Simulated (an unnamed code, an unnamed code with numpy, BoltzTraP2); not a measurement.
# Strain and the band edges of BP

Wanted: volume and shear deformation potentials of BP, with elastic constants from the same runs. The cell was relaxed beforehand at this level; its volume lies 2.8 % under that of the starting entry.

Main program and level: unnamed code; DFT LDA, scalar-relativistic, plane waves, PAW.

Report form: the programs' logs are mostly left out.

**1. Starting point**

Symmetry: P6_3mc, No. 186, hexagonal system. Conventional cell: a = 3.158 Å, b = 3.158 Å, c = 5.241 Å, α = 90.00°, β = 90.00°, γ = 120.00°. Nearest to B lie 4 P at 1.94 to 1.96 Å. P has 4 B at 1.94 to 1.96 Å nearest. Farther neighbours are not listed.

**2. Tight relaxation**

The runs that follow take small differences, which need a base closer to rest than an ordinary relaxation gives.

File input.yaml:

```yaml
crystal:
  lattice:
    - [3.1582631242, 0.0, 0.0]
    - [-1.5791315621, 2.7351360974, 0.0]
    - [0.0, 0.0, 5.2412266013]
  atoms:
    - { symbol: B, position: [0.6666666667, 0.3333333333, 0.5004740495] }
    - { symbol: B, position: [0.3333333333, 0.6666666667, 0.0004740495] }
    - { symbol: P, position: [0.6666666667, 0.3333333333, 0.8745259505] }
    - { symbol: P, position: [0.3333333333, 0.6666666667, 0.3745259505] }
kpoints:
  mp_grid: { grid: [12, 12, 6] }
hamiltonian:
  xc: lda
scf:
  occupations: { method: fixed }
output:
  forces: true
  stress: true
  eigenvalues: true
relax:
  adjacent_minimum: "off"
  f_tol: 0.001
  max_steps: 60
  cell: { stress_tol: 0.01 }
```

On the command line:

```bash
> dft run input.yaml --threads 2 --pin off --max-ram 5120MiB --backend cpu --events-out ev --progress --plain --runs-dir out
```

Wall time 4.7 s (2 threads of Intel Xeon Platinum 8259CL at 2.50GHz (Skylake/Cascade Lake), shared host); peak memory 0.41 GiB; 8.9 s of CPU time.

Little changed from the start: no atom moved by 0.005 Å and no cell edge by 0.1 %.

This step gave:

* free energy: -1753.2370 eV
* pressure: -0.001240 GPa
* energy per atom: -438.3092 eV
* volume per atom: 11.32 Å³
* VBM k: 0, 0, 0
* CBM k: 0.3333, 0.3333, 0
* gap on the ground-state mesh: 0.7851 eV
* direct gap on the ground-state mesh: 2.729 eV

**3. Curvature at the band edges**

The curvature is taken from levels at small steps around each extremum, in 13 directions and at two step lengths.

input.yaml, the sections that differ from step 2:

```yaml
scf:
  occupations: { method: gaussian, width: 0.01 }
  n_extra_bands: 10
output:
  eigenvalues: true
  eigenstates:
    kpoints:
      - [0.333333333, 0.333333333, 0.0]
      - [0.337354559, 0.331322721, 0.0]
      - [0.333333333, 0.336815817, 0.0]
      - [0.333333333, 0.333333333, 0.006673337]
      - [0.336176769, 0.334374103, 0.0]
      - [0.336176769, 0.329449128, 0.0]
      - [0.336176769, 0.331911615, 0.004718762]
      - [0.336176769, 0.331911615, -0.004718762]
      [... 151 more points cut here ...]
checkpoint:
  read: start.run
  write: ck
  compress: false
  write_wavefunctions: false
  write_every: 100000
# crystal, kpoints, hamiltonian: as in step 2
# relax: removed
```

It took 5.8 s on 2 threads; peak memory 0.41 GiB; 11 s of CPU time.

This step gave:

| Item | Value |
| --- | --- |
| gap | 0.7851 eV |
| least direct gap at the extrema | 2.729 eV |

Principal masses from central differences at 0.008 and 0.03 1/Å; none where several bands meet, where no mass tensor could be fitted or where the gap at the point is too small for a parabola. Band extrema:

```
      band  point      k1      k2  k3  valleys in the zone  degeneracy  E - E_VBM (eV)  direct gap there (eV)  m1 (m_e)  m2 (m_e)  m3 (m_e)  DOS mass of one valley (m_e)  conductivity mass (m_e)  non-parabolicity (1/eV)
conduction      K  0.3333  0.3333   0                    2           1          0.7851                  5.743     0.244     0.419     0.419                          0.35                    0.338                        -
conduction      M       0    -0.5   0                    3           1           1.076                  3.187     0.125      1.22      1.26                         0.577                    0.312                        -
   valence      Γ       0       0   0                    1           2               0                  2.729         -         -         -                             -                        -                        -
```

The refined gap is 0.785 eV, within a few meV of the value on the ground-state mesh.

**4. Strained cell: uniform, +0.5 %**

Uniform scaling of the cell gives the volume potentials and the stiffness against it.

The cell differs from the one that the last finished run ended in (a 3.158 → 3.174 Å, b 3.158 → 3.174 Å, c 5.241 → 5.267 Å).

File input.yaml:

```yaml
crystal:
  lattice:
    - [3.1740544398, 0.0, 0.0]
    - [-1.5870272199, 2.7488117779, 0.0]
    - [0.0, 0.0, 5.2674327343]
  atoms:
    - { symbol: B, position: [0.6666666667, 0.3333333333, 0.5004740495] }
    - { symbol: B, position: [0.3333333333, 0.6666666667, 0.0004740495] }
    - { symbol: P, position: [0.6666666667, 0.3333333333, 0.8745259505] }
    - { symbol: P, position: [0.3333333333, 0.6666666667, 0.3745259505] }
kpoints:
  mp_grid: { grid: [9, 9, 4] }
hamiltonian:
  xc: lda
scf:
  occupations: { method: gaussian, width: 0.01 }
  n_extra_bands: 8
output:
  forces: true
  stress: true
  eigenvalues: true
  eigenstates:
    kpoints:
      - [0.333333333, 0.333333333, 0.0]
      - [0.5, 0.5, 0.0]
      - [0.0, 0.5, 0.0]
      - [0.5, 0.0, 0.0]
      - [0.0, 0.0, 0.0]
  write_potential: true
  volumetric_format: npy
relax:
  adjacent_minimum: "off"
  f_tol: 0.002
  max_steps: 30
```

Elapsed: 3.9 s, on 2 threads; peak memory 0.4 GiB.

Hardly anything moved in the relaxation; the energy changed by under 0.2 meV an atom.

A gap read on the k-mesh alone can miss the band edges.

From the run's Fermi level; bands 1 to 8 are filled. Levels at the listed points:

```
    k1      k2  k3  band 6 (eV)  band 7 (eV)  band 8 (eV)  band 9 (eV)  band 10 (eV)  band 11 (eV)
0.3333  0.3333   0       -5.519       -5.519        -5.31       0.4273         6.902         6.902
   0.5     0.5   0       -4.824       -4.745       -2.512        0.673         3.252         4.013
     0     0.5   0       -4.824       -4.745       -2.512        0.673         3.252         4.013
   0.5       0   0       -4.824       -4.745       -2.512        0.673         3.252         4.013
     0       0   0       -0.874      -0.4273      -0.4273        2.299         2.299         2.751
```

The pressure is -2.56 GPa.

**5. Strained cell: uniform, -0.5 %**

The same strain reversed: the difference of the two runs gives the linear term.

The cell differs from the one that the last finished run ended in (a 3.174 → 3.142 Å, b 3.174 → 3.142 Å, c 5.267 → 5.215 Å).

input.yaml, as its differences from that of step 4:

```diff
@@ -2,5 +2,5 @@
   lattice:
-    - [3.1740544398, 0.0, 0.0]
-    - [-1.5870272199, 2.7488117779, 0.0]
-    - [0.0, 0.0, 5.2674327343]
+    - [3.1424718086, 0.0, 0.0]
+    - [-1.5712359043, 2.7214604169, 0.0]
+    - [0.0, 0.0, 5.2150204683]
   atoms:
```

Run time: 3.8 s. Hardware: 2 threads; peak memory 0.35 GiB.

No atom moved by 0.005 Å in the relaxation.

From the run's Fermi level; bands 1 to 8 are filled. Levels at the listed points:

```
    k1      k2  k3  band 6 (eV)  band 7 (eV)  band 8 (eV)  band 9 (eV)  band 10 (eV)  band 11 (eV)
0.3333  0.3333   0       -5.609       -5.609       -5.393       0.3587         7.123         7.123
   0.5     0.5   0       -4.878       -4.832       -2.494       0.6943         3.295         4.079
     0     0.5   0       -4.878       -4.832       -2.494       0.6943         3.295         4.079
   0.5       0   0       -4.878       -4.832       -2.494       0.6943         3.295         4.079
     0       0   0      -0.8368      -0.3587      -0.3587        2.377         2.377          2.86
```

The pressure is 2.73 GPa.

**6. Strained cell: along x, +0.5 %**

A stretch along x gives the potentials and stresses for that axis.

The cell differs from the one that the last finished run ended in (a 3.142 → 3.174 Å, b 3.142 → 3.162 Å, c 5.215 → 5.241 Å).

input.yaml, as its differences from that of step 5:

```diff
@@ -2,5 +2,5 @@
   lattice:
-    - [3.1424718086, 0.0, 0.0]
-    - [-1.5712359043, 2.7214604169, 0.0]
-    - [0.0, 0.0, 5.2150204683]
+    - [3.1740544398, 0.0, 0.0]
+    - [-1.5870272199, 2.7351360974, 0.0]
+    - [0.0, 0.0, 5.2412266013]
   atoms:
```

The job ended after 7.6 s (2 threads; peak memory 0.39 GiB; 15 s of CPU time).

Hardly anything moved in the relaxation; the energy changed by under 0.2 meV an atom.

From the run's Fermi level; bands 1 to 8 are filled. Levels at the listed points:

```
    k1      k2  k3  band 6 (eV)  band 7 (eV)  band 8 (eV)  band 9 (eV)  band 10 (eV)  band 11 (eV)
0.3333  0.3333   0       -5.576       -5.557       -5.338       0.3988         6.983         7.007
   0.5     0.5   0       -4.848       -4.791       -2.496       0.6777         3.281         4.034
     0     0.5   0       -4.917        -4.78       -2.562       0.5881         3.233         3.974
   0.5       0   0       -4.848       -4.791       -2.496       0.6777         3.281         4.034
     0       0   0      -0.8608       -0.446      -0.3987        2.269         2.312         2.816
```

**7. Strained cell: along x, -0.5 %**

The cell differs from the one that the last finished run ended in (a 3.174 → 3.142 Å, b 3.162 → 3.154 Å, γ 120.1 → 119.9°).

input.yaml, as its differences from that of step 6:

```diff
@@ -2,4 +2,4 @@
   lattice:
-    - [3.1740544398, 0.0, 0.0]
-    - [-1.5870272199, 2.7351360974, 0.0]
+    - [3.1424718086, 0.0, 0.0]
+    - [-1.5712359043, 2.7351360974, 0.0]
     - [0.0, 0.0, 5.2412266013]
```

The job ended after 7.2 s (2 threads; peak memory 0.42 GiB).

Hardly anything moved in the relaxation; the energy changed by under 0.2 meV an atom.

From the run's Fermi level; bands 1 to 8 are filled. Levels at the listed points:

```
    k1      k2  k3  band 6 (eV)  band 7 (eV)  band 8 (eV)  band 9 (eV)  band 10 (eV)  band 11 (eV)
0.3333  0.3333   0       -5.594       -5.575       -5.389       0.3631         6.995         7.018
   0.5     0.5   0       -4.882       -4.807       -2.535        0.665         3.242         4.033
     0     0.5   0       -4.823       -4.808       -2.467       0.7563         3.288         4.094
   0.5       0   0       -4.882       -4.807       -2.535        0.665         3.242         4.033
     0       0   0      -0.8757      -0.4128       -0.363         2.33         2.382          2.77
```

**8. Strained cell: along z, +0.5 %**

A stretch along z gives the potentials and stresses for that axis.

The cell differs from the one that the last finished run ended in (a 3.142 → 3.158 Å, c 5.241 → 5.267 Å; other edges change by under 0.2 %).

input.yaml, as its differences from that of step 7:

```diff
@@ -2,5 +2,5 @@
   lattice:
-    - [3.1424718086, 0.0, 0.0]
-    - [-1.5712359043, 2.7351360974, 0.0]
-    - [0.0, 0.0, 5.2412266013]
+    - [3.1582631242, 0.0, 0.0]
+    - [-1.5791315621, 2.7351360974, 0.0]
+    - [0.0, 0.0, 5.2674327343]
   atoms:
```

Wall time 4 s (2 threads); peak memory 0.39 GiB.

From the run's Fermi level; bands 1 to 8 are filled. Levels at the listed points:

```
    k1      k2  k3  band 6 (eV)  band 7 (eV)  band 8 (eV)  band 9 (eV)  band 10 (eV)  band 11 (eV)
0.3333  0.3333   0       -5.536       -5.536       -5.361       0.3928         6.914         6.914
   0.5     0.5   0        -4.81       -4.769       -2.507       0.7206         3.245         4.053
     0     0.5   0        -4.81       -4.769       -2.507       0.7206         3.245         4.053
   0.5       0   0        -4.81       -4.769       -2.507       0.7206         3.245         4.053
     0       0   0      -0.8881      -0.3928      -0.3928        2.364         2.364         2.705
```

**9. Strained cell: along z, -0.5 %**

The opposite sign, so that central differences cancel the even orders.

The cell differs from the one that the last finished run ended in (c 5.267 → 5.215 Å).

input.yaml, as its differences from that of step 8:

```diff
@@ -4,3 +4,3 @@
     - [-1.5791315621, 2.7351360974, 0.0]
-    - [0.0, 0.0, 5.2674327343]
+    - [0.0, 0.0, 5.2150204683]
   atoms:
```

It took 3.8 s on 2 threads; peak memory 0.39 GiB; 7.2 s of CPU time.

From the run's Fermi level; bands 1 to 8 are filled. Levels at the listed points:

```
    k1      k2  k3  band 6 (eV)  band 7 (eV)  band 8 (eV)  band 9 (eV)  band 10 (eV)  band 11 (eV)
0.3333  0.3333   0       -5.591       -5.591       -5.342       0.3942         7.111         7.111
   0.5     0.5   0       -4.893       -4.808       -2.501       0.6454         3.303         4.039
     0     0.5   0       -4.893       -4.808       -2.501       0.6454         3.303         4.039
   0.5       0   0       -4.893       -4.808       -2.501       0.6454         3.303         4.039
     0       0   0      -0.8226      -0.3942      -0.3942         2.31          2.31         2.905
```

**10. Deformation potentials**

Levels of different cells share no zero. Differences between bands need none; single edges are taken against the potential at the nuclei.

This step: DFT LDA, scalar-relativistic, plane waves, PAW (unnamed code with numpy post-processing).

This step gave:

- modulus for uniform scaling (Voigt): 176.3 GPa
- conduction volume potential: 5.608 eV, from the electrostatic potential at the nuclei
- valence volume potential: 1.029 eV, from the electrostatic potential at the nuclei
- longitudinal constants: 427.6, 427.6, 481.8 GPa, along x, y and z of the run's Cartesian frame, ions relaxed
- effective acoustic potentials: 5.35, 4.03 eV, electrons and holes, as the scattering model takes them: the volume part, with a shear part where a uniaxial potential or b and d were obtained; below cubic symmetry the r.m.s. over the strain directions that were run, each counted once
- bulk modulus: 176.3 GPa
- volume deformation potential of the gap: 4.579 eV, dE_gap/dlnV
- pressure coefficient of the gap: -26.3 meV/GPa

Central differences at +-0.005; hydro per unit volume strain; mean over a degenerate set; potential at the nuclei: smooth potential under a Gaussian of 0.2 Å, mean over atoms; neither reference gives absolute potentials. Deformation, by row:

```
strain        band  point  kx (Å⁻¹)  ky (Å⁻¹)  kz (Å⁻¹)  dE/d(strain), from the electrostatic potential at the nuclei (eV)  the same from the deepest semicore band (eV)  lowest branch less the mean (eV)  highest branch less the mean (eV)
 hydro  conduction      K    -1.326         0         0                                                              5.608                                             -                                 -                                  -
 hydro  conduction      M    -0.995     0.574         0                                                               2.61                                             -                                 -                                  -
 hydro     valence      Γ         0         0         0                                                              1.029                                             -                                 0                                  0
    xx  conduction      K    -1.326         0         0                                                              7.068                                             -                                 -                                  -
    xx  conduction      M    -0.995     0.574         0                                                               4.77                                             -                                 -                                  -
    xx  conduction      M         0    -1.149         0                                                             -13.32                                             -                                 -                                  -
    xx     valence      Γ         0         0         0                                                              0.049                                             -                            -4.851                              4.851
    zz  conduction      K    -1.326         0         0                                                              2.706                                             -                                 -                                  -
    zz  conduction      M    -0.995     0.574         0                                                              10.36                                             -                                 -                                  -
    zz     valence      Γ         0         0         0                                                              2.982                                             -                                 0                                  0
```

One per cent more volume, by uniform scaling, moves the gap of 0.79 eV by +46 meV.

**11. Summary of results**

```yaml
modulus_for_uniform_scaling_voigt: 176.3 GPa
conduction_volume_potential: 5.608 eV, from the electrostatic potential at the nuclei
valence_volume_potential: 1.029 eV, from the electrostatic potential at the nuclei
longitudinal_constants: 427.6, 427.6, 481.8 GPa, along x, y and z of the run's Cartesian frame, ions relaxed
effective_acoustic_potentials: 5.35, 4.03 eV, electrons and holes, as the scattering model takes them: the volume part, with a shear part where a uniaxial potential or b and d were obtained; below cubic symmetry the r.m.s. over the strain directions that were run, each counted once
bulk_modulus: 176.3 GPa
volume_deformation_potential_of_the_gap: 4.579 eV, dE_gap/dlnV
pressure_coefficient_of_the_gap: -26.3 meV/GPa
```

The gap changes by 4.58 eV per unit of uniform volume strain, and by -26 meV per GPa of hydrostatic pressure. Uniform shrinking of the cell narrows the gap. Differences between bands need no reference. Shifts of a single edge depend on the reference, and the one used here is not absolute.

[Launcher and loader lines and one remark on files are left out of these logs.]

[Logs are printed without paths, hosts, clocks, repeated set-up lines and the standing remarks that a program may print on its own settings, such as how far it seeks lower states.]

[Hosts, paths, dates, database ids (printed as entryN), source tags and the programs' standing remarks are cut or masked in the printed files.]
